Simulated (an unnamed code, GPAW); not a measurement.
# Second-order optical response of SbAs (model structure)

Aim: the second-order susceptibility of SbAs (model structure), which has no centre of inversion. The structure is a model built here, which may or may not match a known phase. The cell is first relaxed with the unnamed code.

Program: GPAW 26.7.0. Level of theory: DFT, RPBE, plane-wave PAW (GPAW data sets), scalar-relativistic, independent-particle second-harmonic generation. Results are calculated unless marked as measured.

## (1) The structure

The cell holds 2 atoms: 1 Sb and 1 As. Its edges and angles: a = 4.048 Å, b = 4.048 Å, c = 26.632 Å, α = 90.0°, β = 90.0°, γ = 60.0°. All Bi replaced by As in a single layer of BiSb. Vacuum lies along c. The height across the vacuum is the one that the program set for its solve, not the one typed.

## (2) Relaxation

Spectra hang on bond lengths, so the cell is first brought to its minimum.

This step: DFT, RPBE, plane-wave PAW, default files, scalar-relativistic, relaxation (unnamed code).

input.yaml

```yaml
crystal:
  lattice:
    - [4.0476692196, 0.0, 0.0]
    - [2.0238346098, 3.5053843703, 0.0]
    - [0.0, 0.0, 17.55749934]
  atoms:
    - { symbol: Sb, position: [0.0, 0.0, 0.54032064] }
    - { symbol: As, position: [0.3333333333, 0.3333333333, 0.45967936] }
  periodic: [true, true, false]
kpoints:
  mp_grid: { grid: [6, 6, 1] }
scf:
  occupations: { method: fermi_dirac, width: 0.05 }
hamiltonian:
  xc: rpbe
output:
  forces: true
  stress: true
relax:
  f_tol: 0.02
  max_steps: 50
  cell: {}
```

The run is started by

```bash
> dft run input.yaml --threads 1 --pin off --max-ram 4096MiB --backend cpu --events-out ev --progress --plain --runs-dir out
```

Numbers of over 12 decimals in the logs are rounded to 6 here.

Output:

```text
[...]
--- Relaxed structure (6 steps of the walk, 5 accepted, 1 SCFs on fresh bases) ---
  F+E_penalty+E_count = -11355.24431294 eV   max|allowed force component| = 4.860e-4 eV/Å   (the final SCF, on the basis selected at the relaxed cell)
  cell:  # Å, volume = 354.4629 Å³
    - [3.920311, 0, 0]
    - [1.960155, 3.395089, 0]
    - [0, 0, 26.631718]
  atoms:
    - { symbol: Sb, position: [-3.0068540248110534e-17, -9.251858536388857e-18, 0.357837] }
    - { symbol: As, position: [0.333333, 0.333333, 0.301433] }
[key lines of the parts left out:]
SCF converged after 8 iterations
Free energy (F): -11355.244313 eV
Fermi energy:    -4.374051 eV
P = ½ c Tr σ = 0.0011 N/m
```

Wall time 29 s (1 thread of Arm Neoverse V1, shared host); peak memory 0.47 GiB.

With the open boundary the program solves in a cell lengthened to 26.6 Å along the normal; volumes below are of that cell.

Relaxation path:

| step | energy less that of the first step (eV) | largest force component (eV/Å) | volume (Å³) |
| --- | --- | --- | --- |
| 1 | 0.0000 | 0.4471 | 377.87 |
| 2 | 0.0822 | 1.4996 | 358.87 |
| 3 | -0.0374 | 0.1439 | 366.37 |
| 4 | -0.0456 | 0.1553 | 359.65 |
| 5 | -0.0490 | 0.0223 | 354.15 |
| 6 | -0.0490 | 0.0006 | 354.46 |
| 7* | -0.0484 | 0.0005 | 354.46 |

Relaxation steps marked * repeat the geometry before them on a plane-wave basis chosen anew for their cell, so energy and pressure can jump there. Relaxation step 2 was tried and not accepted.

Forces are held to the 6 operations that the run works with; a distortion that breaks them can't arise in this run.

```
cell as run  before  after  change
      a (Å)   4.048  3.920  -3.1 %
      b (Å)   4.048  3.920  -3.1 %
```

The atoms that moved most (Å, along periodic axes as changes of fractional coordinates times the final cell, across vacuum about the mean position):

| atom | dx | dy | dz | length |
| --- | --- | --- | --- | --- |
| Sb1 | 0.000 | 0.000 | 0.043 | 0.043 |
| As2 | 0.000 | 0.000 | -0.043 | 0.043 |

The relaxed structure:

```xyz
2
Lattice="3.9203 0.0000 0.0000 1.9602 3.3951 0.0000 0.0000 0.0000 26.6317" Properties=species:S:1:pos:R:3
Sb    0.0000    0.0000    9.5298
As    1.9602    1.1317    8.0277
```

The relaxation ends with a largest force component of 4.9e-4 eV/Å.

## (3) Ground state

The self-consistent density comes first; it also tells whether there is a gap, which decides the occupations and the need for a Drude term.

This step: DFT, RPBE, plane-wave PAW (GPAW data sets), scalar-relativistic, ground state (GPAW 26.7.0).

The cell differs from the one that the last finished run ended in (c 26.632 → 17.557 Å).

gs.py

```python
from ase import Atoms
from ase.dft.bandgap import bandgap
from gpaw import GPAW, PW, FermiDirac

atoms = Atoms(['Sb', 'As'],
              cell=[[3.920310834926, -0.000000000029, 0.000000000000],
                    [1.960155417488, 3.395088773763, 0.000000000000],
                    [0.000000000000, 0.000000000000, 17.557499340000]],
              scaled_positions=[[1.000000000000, 1.000000000000, 0.542777169800],
                                [0.333333333333, 0.333333333333, 0.457222830200]],
              pbc=[True, True, False])
atoms.calc = GPAW(mode=PW(450), xc='RPBE', kpts={'size': (7, 7, 1), 'gamma': True},
                  occupations=FermiDirac(0.05), maxiter=150, txt='gs.txt')
print('energy (eV)', atoms.get_potential_energy())
print('Fermi level (eV)', atoms.calc.get_fermi_level())
print('valence electrons', atoms.calc.get_number_of_electrons())
print('gap (eV)', bandgap(atoms.calc, output=None)[0])
print('direct gap (eV)', bandgap(atoms.calc, direct=True, output=None)[0])
atoms.calc.write('gs.gpw')
```

The run is started by

```bash
> OMP_NUM_THREADS=1 python gs.py
```

Output:

```text
__  _  _
 | _ |_)|_||  |
 |__||  | ||/\| - 26.7.0

Versions:
  Python: 3.12.14
  ASE:    3.29.0
  Numpy:  2.5.5
  Scipy:  1.18.1
  Libxc:  7.0.0

Input parameters:
  mode=PW(ecut=450.000000),
  kpts=MonkhorstPack(size=(7, 7, 1), gamma=True),
  maxiter=150,
  occupations=Occupations(name='fermi-dirac', width=0.05, fixmagmom=False),
  xc=XC(name='RPBE')

Diagonalizing LCAO Hamiltonian
Converting LCAO to pw mode

[...]
|         11 |         0.590 |     0.000 |
|         12 |         0.590 |     0.000 |

Gap: 1.664 eV
Transition (v -> c):
  (s=0, k=0, n=9, [0.00, 0.00, 0.00]) -> (s=0, k=3, n=10, [0.29, 0.29, 0.00])
Direct/indirect transitions are different
Direct gap: 1.694 eV
Transition at: (s=0, k=0, n=9, [0.00, 0.00, 0.00])
vacuum-level: 2.490  # V

--- standard output ---
energy (eV) -8.390497
Fermi level (eV) -1.906172
valence electrons 20.0
gap (eV) 1.664083
direct gap (eV) 1.693686
[key lines of the parts left out:]
Converged in 11 steps
Free energy:      -8.390497
dipole moment: (-8.499234, 11.409313, 0.034211)  # |e|*Ang
```

Numbers from this step:

* energy: -8.390 eV
* Fermi energy: -1.906 eV
* gap on the k-mesh: 1.664 eV
* direct gap on the mesh: 1.694 eV
* electrons: 20

There is a gap, 1.66 eV on this mesh (points off the mesh can give less).

## (4) Momentum matrix elements

First the matrix elements, on the mesh without point-group folding.

This step: DFT, RPBE, plane-wave PAW (GPAW data sets), scalar-relativistic, bands at fixed density, momentum matrix elements (GPAW 26.7.0).

nlo.py

```python
from ase.dft.bandgap import bandgap
from gpaw import GPAW, FermiDirac
from gpaw.nlopt.matrixel import make_nlodata

calc = GPAW('gs.gpw').fixed_density(kpts={'size': (16, 16, 1), 'gamma': True}, nbands=26, convergence={'bands': 20},
                                    occupations=FermiDirac(0.001), symmetry={'point_group': False, 'time_reversal': True}, txt='nlo.txt')
print('gap (eV)', bandgap(calc, output=None)[0])
print('direct gap (eV)', bandgap(calc, direct=True, output=None)[0])
print('top band over the Fermi level (eV)', min(calc.get_eigenvalues(kpt=k)[19] for k in range(len(calc.get_ibz_k_points()))) - calc.get_fermi_level())
calc.write('nlo.gpw', mode='all')
make_nlodata('nlo.gpw', ni=0, nf=20).write('mml.npz')
```

The run is started by

```bash
> OMP_NUM_THREADS=1 python nlo.py
```

Output:

```text
Diagonalizing LCAO Hamiltonian
Converting LCAO to pw mode
convergence criteria:
- Maximum integral of absolute [eigenst]ate change: 4e-08 eV^2 / valence electron
maximum number of iterations: 150

SCF iterations
|iter     |      energy | eigst |  dens |
|iter:   1||             | +2.50 |       |
|iter:   2||             | +1.30 |       |
|iter:   3||             | +0.33 |       |
[...]
|iter:   9||             | -5.93 |       |
|iter:  10||             | -6.94 |       |
|iter:  11||             | -7.50c|       |
SCF steps: 11
  __  _  _
 | _ |_)|_||  |
[...]
Python: 3.12.14
  ASE:    3.29.0
  Numpy:  2.5.5
  Scipy:  1.18.1
  Libxc:  7.0.0

Input parameters:
  mode=PW(ecut=450.000000),
  convergence={'bands': 20},
  gpts=array([20, 20, 90]),
  kpts=MonkhorstPack(size=(16, 16, 1), gamma=True),
  maxiter=150,
  nbands=26,
  occupations=Occupations(name='fermi-dirac', width=0.001, fixmagmom=False),
  parallel={},
  symmetry=Symmetry(point_group=False),
  xc=XC(name='RPBE')

--- standard output ---
gap (eV) 1.645937
direct gap (eV) 1.693686
top band over the Fermi level (eV) 8.143849
Calculating momentum matrix elements for spin channel 0.
```

## (5) Second-harmonic generation

χ(2) couples two photons to one and vanishes in a crystal with a centre of inversion.

This step: DFT, RPBE, plane-wave PAW (GPAW data sets), scalar-relativistic, independent-particle second-harmonic generation (GPAW 26.7.0).

shg.py

```python
import numpy as np
from gpaw.mpi import world
from gpaw.nlopt.basic import NLOData
from gpaw.nlopt.shg import get_shg

nlodata = NLOData.load('mml.npz', comm=world)
w = np.linspace(0.05, 6, 121)
for pol in ['xxy', 'xxz', 'zxx', 'zzz']:
    x = get_shg(nlodata, freqs=w, eta=0.1, pol=pol, eshift=0, gauge='lg', out_name=f'shg_{pol}.npy')
    np.savetxt(f'shg_{pol}.txt', np.c_[w, x[1].real * 1e12, x[1].imag * 1e12], fmt='%.5g', header='eV, Re and Im chi(2) in pm/V')
```

The run is started by

```bash
> OMP_NUM_THREADS=1 python shg.py
```

Output:

```text

--- standard output ---
Calculating SHG spectrum (in 1 cores).
Calculation in the lg gauge for element xxy.

Calculating SHG spectrum (in 1 cores).
Calculation in the lg gauge for element xxz.

Calculating SHG spectrum (in 1 cores).
Calculation in the lg gauge for element zxx.

Calculating SHG spectrum (in 1 cores).
Calculation in the lg gauge for element zzz.
```

Numbers from this step:

```
largest chi(2) component at low energy : 68.51 nm pm/V
largest chi(2) at a resonance          : 504.0 nm pm/V
```

|χ(2)(−2ω;ω,ω)| against pump photon energy; values in nm pm/V:

```
pump photon energy (eV)   xxy   xxz   zxx   zzz
                   0.25  72.9  35.9  34.5  5.99
                   0.50  90.5  42.4  40.3  5.84
                   0.75   141  60.2  54.8  5.21
                   1.00   216  70.2  86.3  6.80
                   1.25   296  94.2   161  16.5
                   1.50   474  90.2   142  20.1
                   1.75   366  89.9   150  30.5
                   2.00   321  68.3   142  55.8
                   2.25  79.1  59.2  19.0  71.6
                   2.50   142  47.3  26.5  75.0
                   2.75  99.0  36.6   103  33.2
                   3.00  80.9  16.1  19.3  40.5
                   3.25  41.6  14.4  53.8  44.6
                   3.50  47.1  1.96   162  57.9
                   3.75  49.7  16.5   195  27.1
                   4.00  26.9  49.1   156  16.9
                   4.25  51.1  59.5   183  87.7
                   4.50  27.2  27.6  84.4  23.0
                   4.75  40.3  12.1  75.6  37.9
                   5.00  16.0  18.2  37.3  9.40
                   5.25  13.6  23.0  4.38  16.5
                   5.50  3.35  24.2  8.91  46.4
                   5.75  6.24  18.7  8.91  52.5
                   6.00  1.99  26.8  3.96  18.9
```

## (6) Shift current

The shift current is the intrinsic part of the bulk photovoltaic effect.

This step: DFT, RPBE, plane-wave PAW (GPAW data sets), scalar-relativistic, independent-particle shift current (GPAW 26.7.0).

shift.py

```python
import numpy as np
from gpaw.mpi import world
from gpaw.nlopt.basic import NLOData
from gpaw.nlopt.shift import get_shift

nlodata = NLOData.load('mml.npz', comm=world)
w = np.linspace(0.0, 8, 121)
for pol in ['xxy', 'xxz', 'zxx', 'zzz']:
    x = get_shift(nlodata, freqs=w, eta=0.1, pol=pol, eshift=0, Etol=0.01, out_name=f'shift_{pol}.npy')
    np.savetxt(f'shift_{pol}.txt', np.c_[w, x[1].real * 1e6], fmt='%.5g', header='eV, sigma in uA/V^2')
```

The run is started by

```bash
> OMP_NUM_THREADS=1 python shift.py
```

Output:

```text

--- standard output ---
Calculating shift current (in 1 cores).
Calculation for element xxy.

Calculating shift current (in 1 cores).
Calculation for element xxz.

Calculating shift current (in 1 cores).
Calculation for element zxx.

Calculating shift current (in 1 cores).
Calculation for element zzz.
```

This step gave:

* largest shift conductivity in size: 40.42 nm uA/V²

Shift-current conductivity against photon energy; values in nm uA/V²:

```
photon energy (eV)       xxy     xxz     zxx      zzz
              0.00         0       0       0        0
              0.25   -0.0770  0.0211  0.0117  0.00418
              0.50    -0.163  0.0443  0.0249  0.00832
              0.75    -0.269  0.0723  0.0419   0.0124
              1.00    -0.420   0.110  0.0680   0.0160
              1.25    -0.681   0.171   0.122   0.0186
              1.50     -1.43   0.324   0.341   0.0175
              1.75     -3.52   0.732   0.997  -4.1e-4
              2.00     -5.24    1.32   0.712   -0.146
              2.25     -13.5    2.09    1.55   -0.360
              2.50     -16.0    4.26    1.79   -0.402
              2.75     -38.0    10.0    5.23   -0.170
              3.00     -31.6    8.54    2.95   -0.295
              3.25     -37.9    11.0    3.91   -0.253
              3.50     -17.1    11.0    2.65   -0.176
              3.75     -27.1    8.48    1.78   -0.148
              4.00     -9.49    5.32    1.58    0.764
              4.25     -13.0    1.68    1.97     3.50
              4.50     -16.8    2.04    1.74     2.83
              4.75     -9.87    4.08    2.69     3.78
              5.00     -9.17    4.09    2.98     14.7
              5.25     -6.82    1.82    2.83     17.8
              5.50     -4.04    5.04    1.93     13.7
              5.75     -3.41    1.26    2.82     9.96
              6.00    -0.470    2.28   0.980     6.17
              6.25     0.320    4.51    2.21     6.71
              6.50     0.223    2.97   0.401     5.07
              6.75     0.172    3.49    1.05     3.04
              7.00  -0.00562    4.29    1.28     4.58
              7.25    -0.841    3.12   0.642     2.95
              7.50     -2.26    3.46    4.71     4.74
              7.75     -2.21    1.54   0.950     4.30
              8.00     -1.20    1.04    1.09     4.70
```

## (7) Scissors in SHG of 1 eV

The gap is opened by hand; the transitions move up and the static response falls.

This step: DFT, RPBE, plane-wave PAW (GPAW data sets), scalar-relativistic, independent-particle second-harmonic generation (GPAW 26.7.0).

shg.py

```python
import numpy as np
from gpaw.mpi import world
from gpaw.nlopt.basic import NLOData
from gpaw.nlopt.shg import get_shg

nlodata = NLOData.load('mml.npz', comm=world)
w = np.linspace(0.05, 6, 121)
for pol in ['xxy', 'xxz']:
    x = get_shg(nlodata, freqs=w, eta=0.1, pol=pol, eshift=1, gauge='lg', out_name=f'shg_{pol}.npy')
    np.savetxt(f'shg_{pol}.txt', np.c_[w, x[1].real * 1e12, x[1].imag * 1e12], fmt='%.5g', header='eV, Re and Im chi(2) in pm/V')
```

The run is started by

```bash
> OMP_NUM_THREADS=1 python shg.py
```

Output:

```text

--- standard output ---
Calculating SHG spectrum (in 1 cores).
Calculation in the lg gauge for element xxy.

Calculating SHG spectrum (in 1 cores).
Calculation in the lg gauge for element xxz.
```

Numbers from this step:

* largest chi(2) component at low energy: 32.04 nm pm/V
* largest chi(2) at a resonance: 354.6 nm pm/V

Table of |χ(2)(−2ω;ω,ω)| by pump photon energy; values in nm pm/V:

```csv
pump photon energy (eV),xxy,xxz
0.2,32.6,18.2
0.4,34.7,19.0
0.6,38.6,20.6
0.8,45.5,23.3
1.0,58.1,28.1
1.2,84.1,37.7
1.4,114,42.6
1.6,183,59.4
1.8,261,84.5
2.0,322,67.8
2.2,289,74.1
2.4,169,52.8
2.6,150,48.8
2.8,102,46.1
3.0,119,31.8
3.2,85.0,33.4
3.4,68.0,13.1
3.6,50.8,25.4
3.8,23.4,18.6
4.0,33.3,39.7
4.2,21.4,12.6
4.4,29.8,16.3
4.6,43.5,23.1
4.8,49.9,27.3
5.0,57.9,42.8
5.2,38.4,33.1
5.4,18.2,8.98
5.6,42.2,13.9
5.8,32.0,10.5
6.0,18.3,3.65
```

The low-energy χ(2) xxy goes from 68.5 to 32.0 nm pm/V.

## (8) Outcome

```yaml
largest_chi_2_component_at_low_energy_second_harmonic_generation_xxy: 68.5 nm pm/V
largest_shift_conductivity_in_size_shift_current: 40.4 nm uA/V²
largest_chi_2_component_at_low_energy_scissors_in_shg_of_1_ev_xxy: 32.0 nm pm/V
```

What this shows: χ(2) at low energy, read on the largest component that both runs hold, moves in “scissors in SHG of 1 eV” (-53 %). The largest component at low energy is 68.5 nm pm/V; the highest resonance of the components run reaches 504 nm pm/V on the program's fine grid, a height that hangs on mesh and broadening. Heights and fine structure depend on the k-mesh and the broadening typed. These are independent-particle sums without local fields or excitons; the scissors shift is typed, and χ(2) falls as the gap grows. The scripts print values over the cell's volume; the tables give them times the cell height, 1.76 nm. Spin-orbit coupling is left out although heavy atoms are present.

[Machine, clock and banner lines and Python warnings are left out of the logs.]

[Logs are printed without paths, hosts, clocks, repeated set-up lines and the standing remarks that a program may print on its own settings, such as how far it seeks lower states.]

[Hosts, paths, dates, database ids (printed as entryN), source tags and the programs' standing remarks are cut or masked in the printed files.]
